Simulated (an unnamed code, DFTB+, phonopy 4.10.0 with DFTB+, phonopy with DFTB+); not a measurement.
# YZn (Fm-3m): a ladder of cost for phonons

What does a cheap method lose on the vibrations of YZn (Fm-3m)?

Program: the unnamed code. Level of theory: DFT LDA, scalar-relativistic, plane waves, PAW (first level). Results are calculated unless marked as measured.

This is a report of a sequence of runs, with most program output left out.

### 1. The structure

The structure is cubic, space group Fm-3m (No. 225). The conventional cell has a = 5.926 Å, b = 5.926 Å, c = 5.926 Å, α = 90.00°, β = 90.00°, γ = 90.00°. Nearest to Y lie 6 Zn at 2.96 Å. Nearest to Zn lie 6 Y at 2.96 Å. Farther neighbours are not listed.

### 2. A probe with smearing

A cheap run with smearing and empty bands tells whether the crystal has a gap, which sets the smearing width and the k meshes later on.

input.yaml

```yaml
crystal:
  lattice:
    - [-2.962987, 0.0, 2.962987]
    - [0.0, 2.962987, 2.962987]
    - [-2.962987, 2.962987, 0.0]
  atoms:
    - { symbol: "Y", position: [0.0, 0.0, 0.0] }
    - { symbol: Zn, position: [0.5, 0.5, 0.5] }
kpoints:
  mp_grid: { grid: [6, 6, 6] }
hamiltonian:
  xc: lda
scf:
  occupations: { method: gaussian, width: 0.1 }
output:
  forces: true
  stress: true
  eigenvalues: true
```

On the command line:

```sh
> dft run input.yaml --threads 2 --pin off --max-ram 5120MiB --backend cpu --events-out ev --progress --plain --runs-dir out
```

It took 0.56 s on 2 threads of Intel Xeon Platinum 8488C (Sapphire Rapids), shared host; peak memory 0.35 GiB.

Numbers from this step:

* pressure: -4.597 GPa
* volume per atom: 26.01 Å³
* gap on the k-mesh: 0 eV

No gap opens on this mesh, so smearing is kept; the start stands at -4.6 GPa.

### 3. Relaxing the cell and atoms

Harmonic phonons need atoms free of forces, and the cell at zero pressure is wanted, so the reference level first brings cell and atoms to rest.

input.yaml, the sections that differ from step 2:

```yaml
kpoints:
  mp_grid: { grid: [10, 10, 10] }
output:
  forces: true
  stress: true
  eigenvalues: true
  write_density: true
  write_potential: true
  elf: true
  volumetric_format: npy
relax:
  adjacent_minimum: "off"
  f_tol: 0.005
  max_steps: 80
  cell: { stress_tol: 0.05 }
# crystal, hamiltonian, scf: as in step 2
```

It took 5 s on 2 threads; peak memory 0.43 GiB.

The steps of the relaxation:

```
step  energy less that of the first step (eV)  largest force component (eV/Å)  pressure (GPa)  volume (Å³)
   1                                   0.0000                          0.0000           -4.55        52.03
   2                                  -0.0502                          0.0000            2.82        45.80
   3                                  -0.0660                          0.0000           -0.36        48.00
   4                                  -0.0663                          0.0000           -0.02        47.74
  5*                                  -0.0660                          0.0000           -0.03        47.74
```

Relaxation steps marked * repeat the geometry before them on a plane-wave basis chosen anew for their cell, so energy and pressure can jump there.

The run keeps the 48 symmetry operations that it works with, so distortions that break them were not tested.

| conventional cell, symmetrised | before | after | change |
| --- | --- | --- | --- |
| a (Å) | 5.926 | 5.758 | -2.8 % |
| b (Å) | 5.926 | 5.758 | -2.8 % |
| c (Å) | 5.926 | 5.758 | -2.8 % |
| volume (Å³/atom) | 26.01 | 23.87 | -8.2 % |

Final coordinates:

```xyz
2
Lattice="-2.8792 0.0000 2.8792 0.0000 2.8792 2.8792 -2.8792 2.8792 0.0000" Properties=species:S:1:pos:R:3 pbc="T T T"
Y     0.0000    0.0000    0.0000
Zn   -2.8792    2.8792    2.8792
```

Numbers from this step:

* pressure: -0.02706 GPa
* volume per atom: 23.87 Å³

### 4. Relaxing the cell and atoms

The relaxed cell has no gap, so the search is taken up again with smearing on a denser mesh.

input.yaml, the sections that differ from step 3:

```yaml
crystal:
  lattice:
    - [-2.879190122, 0.0, 2.879190122]
    - [0.0, 2.879190122, 2.879190122]
    - [-2.879190122, 2.879190122, 0.0]
  atoms:
    - { symbol: "Y", position: [0.0, 0.0, 0.0] }
    - { symbol: Zn, position: [0.5, 0.5, 0.5] }
kpoints:
  mp_grid: { grid: [12, 12, 12] }
# hamiltonian, scf, output, relax: as in step 3
```

The job ended after 2.8 s (2 threads; peak memory 0.43 GiB).

Little changed from the start: no atom moved by 0.005 Å and no cell edge by 0.1 %.

Numbers from this step:

* pressure: 0.005994 GPa

### 5. Tight relaxation

Linear response wants forces and stress near zero, so the relaxation is tightened. Mesh or smearing change with it, which can move the cell a little.

input.yaml, the sections that differ from step 4:

```yaml
scf:
  occupations: { method: methfessel_paxton, width: 0.15 }
output:
  forces: true
  stress: true
  eigenvalues: true
relax:
  adjacent_minimum: "off"
  f_tol: 0.001
  max_steps: 60
  cell: { stress_tol: 0.01 }
# crystal, kpoints, hamiltonian: as in step 4
```

Run time: 2.8 s. Hardware: 2 threads; peak memory 0.43 GiB; 5.2 s of CPU time.

Little changed from the start: no atom moved by 0.005 Å and no cell edge by 0.1 %.

Worked out from the results:

- pressure: 0.003850 GPa

The pressure is down to 0.004 GPa, small enough for phonons.

### 6. Reference phonons by linear response

Linear response needs no supercell and no finite shift, so it serves as the reference.

input.yaml, the sections that differ from step 5:

```yaml
output:
  eigenvalues: true
phonons:
  method: dfpt
  qmesh: [3, 3, 3]
  temperatures: { t_max: 1000, t_step: 50 }
  qpath:
    path:
      - [[0.0, 0.0, 0.0], [0.0, 0.5, 0.5], [0.0, 0.625, 0.375]]
      - [[-0.375, 0.375, 0.0], [0.0, 0.0, 0.0], [0.0, 0.5, 0.0], [-0.25, 0.5, 0.25], [0.0, 0.5, 0.5]]
    npoints: 12
# crystal, kpoints, hamiltonian, scf: as in step 5
# relax: removed
```

The job ended after 3.4 min (2 threads; peak memory 1.8 GiB).

Numbers from this step:

| Quantity | Value |
| --- | --- |
| sum-rule residual before enforcement | 3.35e-5 eV/Å² |
| lowest frequency on the path | -80.23 cm⁻¹ |
| share of modes beyond 3i cm⁻¹ on the dense interpolated mesh | 0.2007 |
| highest optical zone-centre mode (no LO-TO term) | 158.2 cm⁻¹ |
| lowest optical zone-centre mode | 158.2 cm⁻¹ |
| lowest mode on the q mesh (acoustic ones at the zone centre apart) | -78.01 cm⁻¹ |

Frequencies (cm⁻¹) at each irreducible wavevector; negative means imaginary. Frequencies by wavevector:

```
   q (fractions)  star  mode 1  mode 2  mode 3  mode 4  mode 5  mode 6
           0 0 0     1       0       0       0   158.2   158.2   158.2
      0 0 0.3333     8   86.44   86.44   92.18   140.4   140.4   146.6
 0 0.3333 0.3333     6  -56.68  -56.68   66.53   160.3   166.5   166.5
0 0.3333 -0.3333    12  -78.01   54.46   67.36   148.5   155.1   173.6
```

No LO-TO term; unit eigenvectors of the mass-weighted matrix. Modes at Γ, with each element's share of the kinetic energy:

| mode | frequency (cm⁻¹) | symmetry | Y % | Zn % |
| --- | --- | --- | --- | --- |
| 1 | 0.0 | T1u | 58 | 42 |
| 2 | 0.0 | T1u | 58 | 42 |
| 3 | 0.0 | T1u | 58 | 42 |
| 4 | 158.2 | T1u | 42 | 58 |
| 5 | 158.2 | T1u | 42 | 58 |
| 6 | 158.2 | T1u | 42 | 58 |

Displacements in mode 4 (158.2 cm⁻¹), the largest set to 1:
```
Y1   0.00 -0.72 -0.74
Zn2  0.00  0.98  1.00
```

The lowest mode on the 3×3×3 mesh, acoustic ones at Γ apart, is imaginary, 78i cm⁻¹.

### 7. Forces on displaced supercells, DFTB+ GFN1-xTB

Moving one atom of a 3×3×3 supercell by 0.02 Å and reading all forces gives a row of force constants; symmetry keeps the number of cells small. Extended tight binding keeps a minimal basis and fitted matrix elements, to save cost against DFT; its parameters were fitted to molecules.

This step: GFN1-xTB tight binding, periodic (DFTB+ 25.1).

forces.py

```python
import os
import numpy as np
from ase.io import read, write
from ase.units import Rydberg
from ase.calculators.dftb import Dftb
from glob import glob

def calculator(label):
    return Dftb(label=label, directory=label, kpts={'size': (4, 4, 4), 'gamma': True}, Hamiltonian_='xTB', Hamiltonian_Method='GFN1-xTB', Hamiltonian_SCCTolerance=1e-8, Hamiltonian_MaxSCCIterations=200, Hamiltonian_Filling='Fermi { Temperature [K] = 1160 }', Hamiltonian_Mixer='Broyden { MixingParameter = 0.1 }')

forces = []
for name in sorted(glob('POSCAR-*')):
    atoms = read(name, format='vasp')
    atoms.calc = calculator(name.replace('POSCAR', 'disp'))
    forces.append(atoms.get_forces())
    print(name, 'energy', round(atoms.get_potential_energy(), 6), 'eV  largest force', round(float(abs(forces[-1]).max()), 5), 'eV/A', flush=True)
np.save('forces.npy', np.array(forces))
```

POSCAR

```
Y  Zn
 1.0000000000000000
    -2.8791901219999998    0.0000000000000000    2.8791901219999998
     0.0000000000000000    2.8791901219999998    2.8791901219999998
    -2.8791901219999998    2.8791901219999998    0.0000000000000000
 Y   Zn 
   1   1
Direct
 -0.0000000000000000  0.0000000000000000 -0.0000000000000000
  0.5000000000000000  0.5000000000000000  0.5000000000000000
```

displace.py

```python
import phonopy
from phonopy.interface.calculator import read_crystal_structure, write_supercells_with_displacements
cell, info = read_crystal_structure('POSCAR', interface_mode='vasp')
ph = phonopy.Phonopy(cell, supercell_matrix=[3, 3, 3], primitive_matrix='P')
ph.generate_displacements(distance=0.02)
write_supercells_with_displacements('vasp', ph.supercell, ph.supercells_with_displacements)
ph.save('phonopy_disp.yaml')
print(len(ph.supercells_with_displacements), 'displaced supercells of', len(ph.supercell), 'atoms')
```

On the command line:

```sh
> python displace.py
> OMP_NUM_THREADS=2 python forces.py
```

The largest force components lie between 0.046 and 0.064 eV/Å.

### 8. From forces to phonons, DFTB+ GFN1-xTB

Forces over shifts give the constants, symmetry fills in the rest, and the drift of the forces is removed so that the acoustic modes vanish at Γ. Only wavevectors that fit the supercell are exact.

phonons.py

```python
import numpy as np
import phonopy

ph = phonopy.load('phonopy_disp.yaml', produce_fc=False, is_nac=False)
f = np.load('forces.npy')
ph.forces = f - f.mean(axis=1, keepdims=True)
ph.produce_force_constants()
ph.symmetrize_force_constants()
ph.run_mesh([3, 3, 3], is_gamma_center=True)
m = ph.get_mesh_dict()
for q, w, x in zip(m['qpoints'], m['weights'], m['frequencies']):
    print('q', np.round(q, 4), 'weight', w, 'THz', np.round(x, 3))
ph.run_mesh([15, 15, 15], is_gamma_center=True)
ph.run_thermal_properties(temperatures=[100, 300], cutoff_frequency=0.05)
for t, F, S, C in zip(*ph.thermal_properties.thermal_properties):
    print(f'T {t:.0f} K  F {F:.3f} kJ/mol  S {S:.3f} J/K/mol  Cv {C:.3f} J/K/mol')
```

On the command line:

```sh
> python phonons.py
```

Numbers from this step:

* share of modes beyond 3i cm⁻¹ on the dense interpolated mesh: 0.1814
* lowest frequency on the path: -83.68 cm⁻¹
* highest optical zone-centre mode (no LO-TO term): 160.7 cm⁻¹
* lowest optical zone-centre mode: 160.7 cm⁻¹
* lowest mode on the q mesh (acoustic ones at the zone centre apart): -71.93 cm⁻¹

No LO-TO term; unit eigenvectors of the mass-weighted matrix. The modes at Γ (shares of kinetic energy by element, %):

| mode | frequency (cm⁻¹) | symmetry | Y % | Zn % |
| --- | --- | --- | --- | --- |
| 1 | 0.0 | T1u | 58 | 42 |
| 2 | 0.0 | T1u | 58 | 42 |
| 3 | 0.0 | T1u | 58 | 42 |
| 4 | 160.7 | T1u | 42 | 58 |
| 5 | 160.7 | T1u | 42 | 58 |
| 6 | 160.7 | T1u | 42 | 58 |

Frequencies (cm⁻¹) at each irreducible wavevector; negative means imaginary. Frequencies by wavevector:

```csv
q (fractions),star,mode 1,mode 2,mode 3,mode 4,mode 5,mode 6
0 0 0,1,0,0,0,160.7,160.7,160.7
0.3333 0 0,8,79.25,79.25,83.98,144.4,144.4,154.3
0.3333 0.3333 0,6,-37.4,-37.4,38.53,167.2,174.1,174.1
-0.3333 0.3333 0,12,-71.93,63.13,64.09,156.1,157.6,185.2
```

Phonopy, no LO-TO term. Phonon branches along the path, in cm⁻¹:

```
    point  branch 1  branch 2  branch 3  branch 4  branch 5  branch 6
        Γ         0         0         0       161       161       161
  halfway       -30       -30        95       140       171       171
        X       -84       -46       -46       177       177       192
  halfway       -82       -35       -35       174       174       191
        U       -77        37        37       165       166       188
jump to K       -77        37        37       165       166       188
  halfway       -42        94        94       135       143       173
        Γ         0         0         0       161       161       161
  halfway        62        62        67       152       152       158
        L       101       101       102       131       131       146
  halfway        10        22       101       136       168       171
        W       -71       -71       100       135       185       185
  halfway       -81       -56        47       163       179       190
        X       -84       -46       -46       177       177       192
```

Phonopy on the run's constants, 17x17x17 mesh, Gaussian sigma 2.2 cm-1. The phonon density of states by wavenumber; read off at these points; values in 1/cm⁻¹/cell:

```csv
wavenumber (cm⁻¹),Y,Zn
-90.0,7.9e-6,0
-80.0,0.00480,0.00253
-70.0,0.00851,0.00453
-60.0,0.0108,0.00576
-50.0,0.0127,0.00686
-42.2,0.0158,0.00859
-40.0,0.0136,0.00745
-30.0,0.0105,0.00586
-20.0,0.00776,0.00451
-10.0,0.00272,0.00167
0.0,2.5e-4,1.4e-4
10.0,0.00515,0.00289
20.0,0.00563,0.00308
30.0,0.00800,0.00444
40.0,0.00954,0.00484
50.0,0.0111,0.00540
60.0,0.0138,0.00627
70.0,0.0128,0.00504
80.0,0.0175,0.00583
90.0,0.0265,0.00557
100.0,0.0494,0.00191
110.0,2.7e-5,0
120.0,0,0
130.0,5.0e-4,0.0107
135.9,0.00424,0.0486
140.0,0.00572,0.0362
150.0,0.0107,0.0321
160.0,0.0179,0.0378
170.0,0.0251,0.0473
171.9,0.0258,0.0483
173.8,0.0259,0.0482
180.0,0.0176,0.0330
190.0,0.00439,0.00834
200.0,1.6e-6,1.6e-6
```

The thermal lines of the log leave the imaginary modes out and are not taken as results.

The highest mode goes from 178 cm⁻¹ in the first level to 192 cm⁻¹ in the same cell, which was relaxed with LDA and not with GFN1-xTB.

### 9. Side by side: unnamed-code LDA and DFTB+ GFN1-xTB

Modes are matched by rank at each shared wavevector, so modes of unlike symmetry can be paired where their order differs.

Worked out from the results:

- root-mean-square difference: 10.45 cm⁻¹
- largest difference: 28 cm⁻¹
- root-mean-square difference on the path: 13.3 cm⁻¹
- largest difference on the path: 66.8 cm⁻¹

The 12 of 21 modes that differ most. Frequencies side by side:

```csv
q (reciprocal lattice),mode,unnamed-code LDA (cm⁻¹),DFTB+ GFN1-xTB (cm⁻¹)
0 0 0.3333,1,86.44,79.25
0 0 0.3333,2,86.44,79.25
0 0 0.3333,3,92.18,83.98
0 0 0.3333,6,146.6,154.3
0 0.3333 0.3333,1,-56.68,-37.4
0 0.3333 0.3333,2,-56.68,-37.4
0 0.3333 0.3333,3,66.53,38.53
0 0.3333 0.3333,5,166.5,174.1
0 0.3333 0.3333,6,166.5,174.1
0 0.3333 -0.3333,2,54.46,63.13
0 0.3333 -0.3333,4,148.5,156.1
0 0.3333 -0.3333,6,173.6,185.2
```

Lines: unnamed-code LDA. Phonon branches along the path, in cm⁻¹:

```
  point  branch 1  branch 2  branch 3  branch 4  branch 5  branch 6
      Γ         0         0         0       158       158       158
halfway       -41       -41       110       138       163       163
      X       -72       -71       -71       170       170       178
halfway       -75       -62       -60       167       168       177
      U       -78       -18        25       157       162       176
      K       -78       -18        25       157       162       176
halfway       -49       102       102       133       139       164
      Γ         0         0         0       158       158       158
halfway        69        69        74       148       148       153
      L       108       108       116       125       125       131
halfway         6         9       106       129       161       162
      W       -80       -80       101       132       174       174
halfway       -77       -75        25       158       171       177
      X       -72       -71       -71       170       170       178
```

The same for DFTB+ GFN1-xTB:

| point | branch 1 | branch 2 | branch 3 | branch 4 | branch 5 | branch 6 |
| --- | --- | --- | --- | --- | --- | --- |
| Γ | 0 | 0 | 0 | 161 | 161 | 161 |
| X | -84 | -46 | -46 | 177 | 177 | 192 |
| U | -77 | 37 | 37 | 165 | 166 | 188 |
| K | -77 | 37 | 37 | 165 | 166 | 188 |
| Γ | 0 | 0 | 0 | 161 | 161 | 161 |
| L | 101 | 101 | 102 | 131 | 131 | 146 |
| W | -71 | -71 | 100 | 135 | 185 | 185 |
| X | -84 | -46 | -46 | 177 | 177 | 192 |

Differences on the mesh leave out the acoustic modes at Γ and count each listed wavevector once.

The largest difference on the solved modes is 28.0 cm⁻¹, 16 % of the first level's highest frequency, between 67 and 39 cm⁻¹ as paired by rank; along the path, away from Γ and branch by branch, the interpolated bands part by up to 67 cm⁻¹.

### 10. The level's own cell, DFTB+ GFN1-xTB

A level has its own equilibrium cell, which is sought here; levels that aren't relaxed below take the first one's cell. 

relax.py

```python
import os
import numpy as np
from ase.io import read, write
from ase.units import Rydberg
from ase.calculators.dftb import Dftb
from ase.constraints import FixSymmetry
from ase.optimize import BFGS
from ase.filters import FrechetCellFilter

def calculator(label):
    return Dftb(label=label, directory=label, kpts={'size': (12, 12, 12), 'gamma': True}, Hamiltonian_='xTB', Hamiltonian_Method='GFN1-xTB', Hamiltonian_SCCTolerance=1e-8, Hamiltonian_MaxSCCIterations=200, Hamiltonian_Filling='Fermi { Temperature [K] = 1160 }', Hamiltonian_Mixer='Broyden { MixingParameter = 0.1 }')

atoms = read('POSCAR')
atoms.set_constraint(FixSymmetry(atoms))
atoms.calc = calculator('relax')
opt = BFGS(FrechetCellFilter(atoms), trajectory='relax.traj')
if not opt.run(fmax=0.002, steps=60):
    raise RuntimeError('relaxation not converged')
print('cell', atoms.cell.cellpar().round(4), 'volume per atom', round(atoms.get_volume() / len(atoms), 4))
atoms.set_constraint()
if not os.environ.get('OMPI_COMM_WORLD_RANK', '0').strip('0'):
    write('POSCAR_relaxed', atoms, format='vasp', direct=True, parallel=False)
```

POSCAR is that of step 7.

On the command line:

```sh
> OMP_NUM_THREADS=2 python relax.py
```

The steps of the relaxation:

```
step  energy less that of the first step (eV)  volume (Å³)
   1                                   0.0000        47.74
   2                                  -0.1723        49.85
   3                                  -1.6905        67.29
   4                                  -1.4410        90.83
   5                                  -1.4432        90.41
   6                                  -1.4687        88.41
   7                                  -1.5457        86.37
   8                                  -1.8205        82.69
   9                                  -1.9068        72.52
  10                                  -2.0000        75.62
  11                                  -1.4496        89.56
  12                                  -1.5348        86.59
  13                                  -1.7744        83.22
  14                                  -1.9738        74.65
  15                                  -2.0340        77.02
  16                                  -1.6851        84.29
  17                                  -2.0438        78.73
  18                                  -2.0468        77.97
  19                                  -2.0471        78.33
  20                                  -2.0470        78.35
```

```
     cell as run  before  after   change
           a (Å)   4.072  4.803  +18.0 %
           b (Å)   4.072  4.803  +18.0 %
           c (Å)   4.072  4.803  +18.0 %
volume (Å³/atom)   23.87  39.18  +64.1 %
```

The relaxed structure:

```
Y Zn
1.0
    -3.39632    0.00000    3.39632
     0.00000    3.39632    3.39632
    -3.39632    3.39632    0.00000
Y Zn
1 1
Direct
  0.00000 0.00000 0.00000
  0.50000 0.50000 0.50000
```

Numbers from this step:

```
volume per atom : 39.18 Å³
```

Its volume is 64.1 % above that of the first level.

### 11. Displaced cells, DFTB+ GFN1-xTB (own cell)

forces.py is that of step 7.

POSCAR

```
Y  Zn
 1.0000000000000000
    -3.3963186000000007    0.0000000000000000    3.3963186000000003
     0.0000000000000000    3.3963186000000007    3.3963186000000003
    -3.3963186000000007    3.3963186000000012    0.0000000000000000
 Y   Zn 
   1   1
Direct
 -0.0000000000000000  0.0000000000000000 -0.0000000000000000
  0.4999999999999999  0.4999999999999998  0.5000000000000001
```

displace.py is that of step 7.

On the command line:

```sh
> python displace.py
> OMP_NUM_THREADS=2 python forces.py
```

The largest force components lie between 0.19 and 0.23 eV/Å.

(Part 1 of 2 ends here.)

[Host names and launcher messages were left out of these logs when they were recorded.]

[Logs are printed without paths, hosts, clocks, repeated set-up lines and the standing remarks that a program may print on its own settings, such as how far it seeks lower states.]

[Hosts, paths, dates, database ids (printed as entryN), source tags and the programs' standing remarks are cut or masked in the printed files.]
